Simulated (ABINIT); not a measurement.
# Au (Gold): phonons and their coupling to the electrons

Aim: phonons of metallic Au (Gold) and how strongly they couple to the electrons.

Program: ABINIT 10.8.3. Level of theory: DFT PBE, scalar-relativistic, plane waves, PseudoDojo norm-conserving pseudopotentials. Results are calculated unless marked as measured.

The database entry behind the starting cell differs from later determinations by our own check (0.1 to 0.3 % short, probably kX units), so it need not match the best structure at ambient conditions.

## 1. Set-up

It takes space group Fm-3m (No. 225, cubic). The conventional cell has a = 4.070 Å, b = 4.070 Å, c = 4.070 Å, α = 90.00°, β = 90.00°, γ = 90.00°. Nearest to Au lie 12 Au at 2.88 Å.

## 2. A probe with smearing

A first run with smearing and empty bands tells whether the crystal has a gap, which decides between fixed occupations and smearing later on.

probe.abi reads:

```
# ground state
tolvrs 1.0d-08
prtden 1
prtwf 1

# basis, mesh and filling
ecut 32.0
ngkpt 8 8 8
nshiftk 1
shiftk 0.0 0.0 0.0
istwfk *1
occopt 7
tsmear 0.005
nband 16
nstep 100
diemac 9.0
prtebands 0
prtgsr 0

# cell and atoms
acell 3*1.0 Angstrom
rprim 
    0.0 2.035 2.035
    2.035 0.0 2.035
    2.035 2.035 0.0
ntypat 1
znucl 79
natom 1
typat 1
xred 
    0.0 0.0 0.0
pp_dirpath "./pseudo"
pseudos "Au.upf"
```

The run is started by

```bash
$ OMP_NUM_THREADS=1 mpirun -n 4 abinit probe.abi > probe.log
```

Numbers of over 12 decimals in the logs are rounded to 6 here.

probe.abo, the main output file:

```text
[banners, grids, parts of the stress and lines that vanish by symmetry left out]
- input  file    -> probe.abi
- output file    -> probe.abo
- root for input  files -> probei
[...]
Symmetries : space group Fm -3 m (#225); Bravais cF (face-center cubic)
[...]
mpw =         995          nfft =       27000          nkpt =          29
[...]
== DATASET  1 ==================================================================
[...]
cutoff_energies: {ecut:  32.0, pawecutdg:  -1.0, }
[...]
ETOT  1  -148.15218430657    -1.482E+02 9.066E-02 5.043E+01
 ETOT  2  -148.18402116937    -3.184E-02 1.666E-02 4.402E+01
 ETOT  3  -148.19654722119    -1.253E-02 7.134E-03 3.386E-02
 ETOT  4  -148.19656529774    -1.808E-05 1.275E-03 2.920E-04
 ETOT  5  -148.19656534466    -4.692E-08 3.760E-04 1.053E-05
 ETOT  6  -148.19656534687    -2.206E-09 6.185E-04 4.330E-08
 ETOT  7  -148.19656534688    -1.234E-11 9.776E-05 3.915E-10
 At SCF step    7       vres2   =  3.92E-10 < tolvrs=  1.00E-08 =>converged.
[...]
sigma(1 1)= -3.29578616E-04  sigma(3 2)=  0.00000000E+00
  sigma(2 2)= -3.29578616E-04  sigma(3 1)=  0.00000000E+00
  sigma(3 3)= -3.29578616E-04  sigma(2 1)=  0.00000000E+00
[...]
convergence: {deltae: -1.234E-11, res2:  3.915E-10, residm:  9.776E-05, diffor: null, }
etotal    :  -1.48196565E+02
[...]
sigma(1 1)= -3.29578616E-04  sigma(3 2)=  0.00000000E+00
  sigma(2 2)= -3.29578616E-04  sigma(3 1)=  0.00000000E+00
  sigma(3 3)= -3.29578616E-04  sigma(2 1)=  0.00000000E+00
[...]
- sigma(1 1)= -9.69653766E+00  sigma(3 2)=  0.00000000E+00
- sigma(2 2)= -9.69653766E+00  sigma(3 1)=  0.00000000E+00
- sigma(3 3)= -9.69653766E+00  sigma(2 1)=  0.00000000E+00
[...]
fcart     -0.0000000000E+00 -0.0000000000E+00 -0.0000000000E+00
           strten     -3.2957861620E-04 -3.2957861620E-04 -3.2957861620E-04
================================================================================

[key lines of the parts left out:]
pressure_GPa:   9.6965E+00
```

The job ended after 5.4 s (4 MPI ranks of Arm Neoverse V1, shared host).

This step gave:

- volume per atom: 16.85 Å³
- pressure: 9.697 GPa
- gap on the k-mesh: 0 eV

No gap opens on this mesh, so smearing is kept; the printed pressure holds the stress of the finite basis too.

## 3. Relaxation

The harmonic expansion needs vanishing forces, and a free crystal bears no stress, so cell and atoms are brought to rest. Stress is more sensitive to the basis than forces are: the last 3 Ha under the cutoff are smoothed with ecutsm, and the cutoff is raised above that of the later runs.

relax.abi reads:

```
# relaxation
ionmov 2
optcell 2
dilatmx 1.08
ntime 40
tolmxf 1.0d-05
tolvrs 1.0d-14
prtwf 0
prtden 0
chksymtnons 0

# basis, mesh and filling
ecut 40.0
ecutsm 3.0
ngkpt 12 12 12
nshiftk 1
shiftk 0.0 0.0 0.0
istwfk *1
occopt 7
tsmear 0.01
nband 16
nstep 100
diemac 1000000.0
prtebands 0
prtgsr 0

# cell and atoms
acell 3*1.0 Angstrom
rprim 
    0.0 2.035 2.035
    2.035 0.0 2.035
    2.035 2.035 0.0
ntypat 1
znucl 79
natom 1
typat 1
xred 
    0.0 0.0 0.0
pp_dirpath "./pseudo"
pseudos "Au.upf"
```

The run is started by

```bash
$ OMP_NUM_THREADS=1 mpirun -n 4 abinit relax.abi > relax.log
```

relax.abo, the main output file:

```text
[banners, grids, parts of the stress and lines that vanish by symmetry left out]
- input  file    -> relax.abi
- output file    -> relax.abo
- root for input  files -> relaxi
[...]
Symmetries : space group Fm -3 m (#225); Bravais cF (face-center cubic)
[...]
mpw =        1759          nfft =       46656          nkpt =          72
[...]
== DATASET  1 ==================================================================
[...]
cutoff_energies: {ecut:  40.0, pawecutdg:  -1.0, }
[...]
ETOT  1  -148.15362774655    -1.482E+02 1.147E-01 8.338E+01
 ETOT  2  -148.18870243689    -3.507E-02 2.884E-02 5.802E+01
 ETOT  3  -148.19837634277    -9.674E-03 2.407E-03 9.040E-03
 ETOT  4  -148.19837891073    -2.568E-06 2.090E-03 6.115E-04
 ETOT  5  -148.19837896699    -5.626E-08 4.097E-03 6.426E-06
[...]
At SCF step    9       vres2   =  7.63E-16 < tolvrs=  1.00E-14 =>converged.
[...]
sigma(1 1)= -3.54797156E-04  sigma(3 2)=  0.00000000E+00
  sigma(2 2)= -3.54797156E-04  sigma(3 1)=  0.00000000E+00
  sigma(3 3)= -3.54797156E-04  sigma(2 1)=  0.00000000E+00
[...]
convergence: {deltae: -5.713E-12, res2:  7.631E-16, residm:  1.415E-04, diffor: null, }
etotal    :  -1.48198379E+02
[...]
ETOT  1  -148.17156881722    -1.482E+02 2.767E-04 1.795E+02
[...]
At SCF step   10       vres2   =  4.47E-17 < tolvrs=  1.00E-14 =>converged.
[...]
sigma(1 1)= -1.58010033E-04  sigma(3 2)=  0.00000000E+00
  sigma(2 2)= -1.58010033E-04  sigma(3 1)=  0.00000000E+00
  sigma(3 3)= -1.58010033E-04  sigma(2 1)=  0.00000000E+00
[...]
convergence: {deltae:  1.194E-12, res2:  4.468E-17, residm:  5.384E-06, diffor: null, }
etotal    :  -1.48199308E+02
[...]
ETOT  1  -148.17858375205    -1.482E+02 8.449E-05 1.333E+02
[...]
At SCF step   10       vres2   =  5.10E-17 < tolvrs=  1.00E-14 =>converged.
[...]
sigma(1 1)= -1.77020428E-05  sigma(3 2)=  0.00000000E+00
  sigma(2 2)= -1.77020428E-05  sigma(3 1)=  0.00000000E+00
  sigma(3 3)= -1.77020428E-05  sigma(2 1)=  0.00000000E+00
[...]
convergence: {deltae:  1.421E-12, res2:  5.098E-17, residm:  1.596E-05, diffor: null, }
etotal    :  -1.48199581E+02
[...]
ETOT  1  -148.19923971138    -1.482E+02 1.585E-05 2.190E+00
[...]
At SCF step    9       vres2   =  3.55E-17 < tolvrs=  1.00E-14 =>converged.
[...]
sigma(1 1)= -1.10583648E-06  sigma(3 2)=  0.00000000E+00
  sigma(2 2)= -1.10583648E-06  sigma(3 1)=  0.00000000E+00
  sigma(3 3)= -1.10583648E-06  sigma(2 1)=  0.00000000E+00
[...]
convergence: {deltae: -4.405E-12, res2:  3.546E-17, residm:  1.817E-06, diffor: null, }
etotal    :  -1.48199585E+02
[...]
ETOT  1  -148.19958299341    -1.482E+02 1.536E-06 9.742E-03
[...]
ETOT  7  -148.19958452629    -9.379E-13 2.343E-06 2.824E-14
 ETOT  8  -148.19958452629     6.253E-13 6.271E-07 6.043E-17
 At SCF step    8       vres2   =  6.04E-17 < tolvrs=  1.00E-14 =>converged.
[...]
sigma(1 1)= -8.72329646E-09  sigma(3 2)=  0.00000000E+00
  sigma(2 2)= -8.72329647E-09  sigma(3 1)=  0.00000000E+00
  sigma(3 3)= -8.72329647E-09  sigma(2 1)=  0.00000000E+00
[...]
convergence: {deltae:  6.253E-13, res2:  6.043E-17, residm:  6.271E-07, diffor: null, }
etotal    :  -1.48199585E+02
[...]
At Broyd/MD step   5, gradients are converged :
[...]
sigma(1 1)= -8.72329646E-09  sigma(3 2)=  0.00000000E+00
  sigma(2 2)= -8.72329647E-09  sigma(3 1)=  0.00000000E+00
  sigma(3 3)= -8.72329647E-09  sigma(2 1)=  0.00000000E+00
[...]
- sigma(1 1)= -2.56648243E-04  sigma(3 2)=  0.00000000E+00
- sigma(2 2)= -2.56648243E-04  sigma(3 1)=  0.00000000E+00
- sigma(3 3)= -2.56648243E-04  sigma(2 1)=  0.00000000E+00
[...]
fcart     -0.0000000000E+00 -0.0000000000E+00 -0.0000000000E+00
           strten     -8.7232964602E-09 -8.7232964671E-09 -8.7232964741E-09
================================================================================

[key lines of the parts left out:]
pressure_GPa:   2.5665E-04
Total energy (etotal) [Ha]= -1.48199584526293E+02
```

Elapsed: 86 s, on 4 MPI ranks.

Relaxation path:

| step | energy less that of the first step (eV) | largest force (eV/Å) | volume (Å³) |
| --- | --- | --- | --- |
| 1 | 0.0000 | 0.0000 | 16.85 |
| 2 | -0.0253 | 0.0000 | 17.40 |
| 3 | -0.0327 | 0.0000 | 17.87 |
| 4 | -0.0328 | 0.0000 | 17.93 |
| 5 | -0.0328 | 0.0000 | 17.94 |

| conventional cell, symmetrised | before | after | change |
| --- | --- | --- | --- |
| a (Å) | 4.070 | 4.155 | +2.1 % |
| b (Å) | 4.070 | 4.155 | +2.1 % |
| c (Å) | 4.070 | 4.155 | +2.1 % |
| volume (Å³/atom) | 16.85 | 17.94 | +6.4 % |

Final coordinates:

```xyz
1
Lattice="0.0000 2.0776 2.0776 2.0776 0.0000 2.0776 2.0776 2.0776 0.0000" Properties=species:S:1:pos:R:3 pbc="T T T"
Au    0.0000    0.0000    0.0000
```

Numbers from this step:

```yaml
volume_per_atom: 17.94 Å³
pressure: 2.57e-4 GPa
```

The volume changes by +6.4 % in this run and stands +6.4 % from the first cell.

## 4. Ground state

First-order wavefunctions inherit every error of the ground state, hence the very tight tolvrs. Smearing stays on, as the first look found no gap above 0.3 eV.

gs.abi reads:

```
# ground state
tolvrs 1.0d-16
prtden 1
prtwf 1

# basis, mesh and filling
ecut 32.0
ngkpt 12 12 12
nshiftk 1
shiftk 0.0 0.0 0.0
istwfk *1
occopt 7
tsmear 0.01
nband 16
nstep 100
diemac 1000000.0
prtebands 0
prtgsr 0

# cell and atoms
acell 3*1.0 Angstrom
rprim 
    0.0 2.07764838 2.07764838
    2.07764838 0.0 2.07764838
    2.07764838 2.07764838 0.0
ntypat 1
znucl 79
natom 1
typat 1
xred 
    0.0 0.0 0.0
pp_dirpath "./pseudo"
pseudos "Au.upf"
```

The run is started by

```bash
$ OMP_NUM_THREADS=1 mpirun -n 4 abinit gs.abi > gs.log
```

gs.abo, the main output file:

```text
[banners, grids, parts of the stress and lines that vanish by symmetry left out]
- input  file    -> gs.abi
- output file    -> gs.abo
- root for input  files -> gsi
[...]
Symmetries : space group Fm -3 m (#225); Bravais cF (face-center cubic)
[...]
mpw =        1063          nfft =       27000          nkpt =          72
[...]
== DATASET  1 ==================================================================
[...]
cutoff_energies: {ecut:  32.0, pawecutdg:  -1.0, }
[...]
ETOT  1  -148.15795148453    -1.482E+02 1.160E-01 4.964E+01
 ETOT  2  -148.18763233407    -2.968E-02 1.153E-02 3.805E+01
 ETOT  3  -148.19908999349    -1.146E-02 2.433E-03 9.836E-03
 ETOT  4  -148.19909351847    -3.525E-06 1.251E-03 3.403E-04
 ETOT  5  -148.19909357244    -5.397E-08 5.220E-04 5.396E-06
[...]
ETOT  9  -148.19909357297    -3.439E-12 1.067E-04 4.092E-15
 ETOT 10  -148.19909357297    -1.336E-12 2.242E-05 1.429E-17
 At SCF step   10       vres2   =  1.43E-17 < tolvrs=  1.00E-16 =>converged.
[...]
sigma(1 1)=  5.32752415E-05  sigma(3 2)=  0.00000000E+00
  sigma(2 2)=  5.32752415E-05  sigma(3 1)=  0.00000000E+00
  sigma(3 3)=  5.32752415E-05  sigma(2 1)=  0.00000000E+00
[...]
convergence: {deltae: -1.336E-12, res2:  1.429E-17, residm:  2.242E-05, diffor: null, }
etotal    :  -1.48199094E+02
[...]
sigma(1 1)=  5.32752415E-05  sigma(3 2)=  0.00000000E+00
  sigma(2 2)=  5.32752415E-05  sigma(3 1)=  0.00000000E+00
  sigma(3 3)=  5.32752415E-05  sigma(2 1)=  0.00000000E+00
[...]
- sigma(1 1)=  1.56741172E+00  sigma(3 2)=  0.00000000E+00
- sigma(2 2)=  1.56741172E+00  sigma(3 1)=  0.00000000E+00
- sigma(3 3)=  1.56741172E+00  sigma(2 1)=  0.00000000E+00
[...]
fcart     -0.0000000000E+00 -0.0000000000E+00 -0.0000000000E+00
           strten      5.3275241516E-05  5.3275241516E-05  5.3275241516E-05
================================================================================

[key lines of the parts left out:]
pressure_GPa:  -1.5674E+00
```

Wall time 14 s (4 MPI ranks); 54 s of CPU time.

Read from the output:

```yaml
pressure: -1.567 GPa
```

The cell stands at -1.6 GPa: the relaxation ran with a smoothed and higher cutoff, and the difference is a stress of the finite basis.

(Part 1 of 5 ends here.)

[Host names and launcher messages were left out of these logs when they were recorded.]

[Logs are printed without paths, hosts, clocks, repeated set-up lines and the standing remarks that a program may print on its own settings, such as how far it seeks lower states.]

[Hosts, paths, dates, database ids (printed as entryN), source tags and the programs' standing remarks are cut or masked in the printed files.]
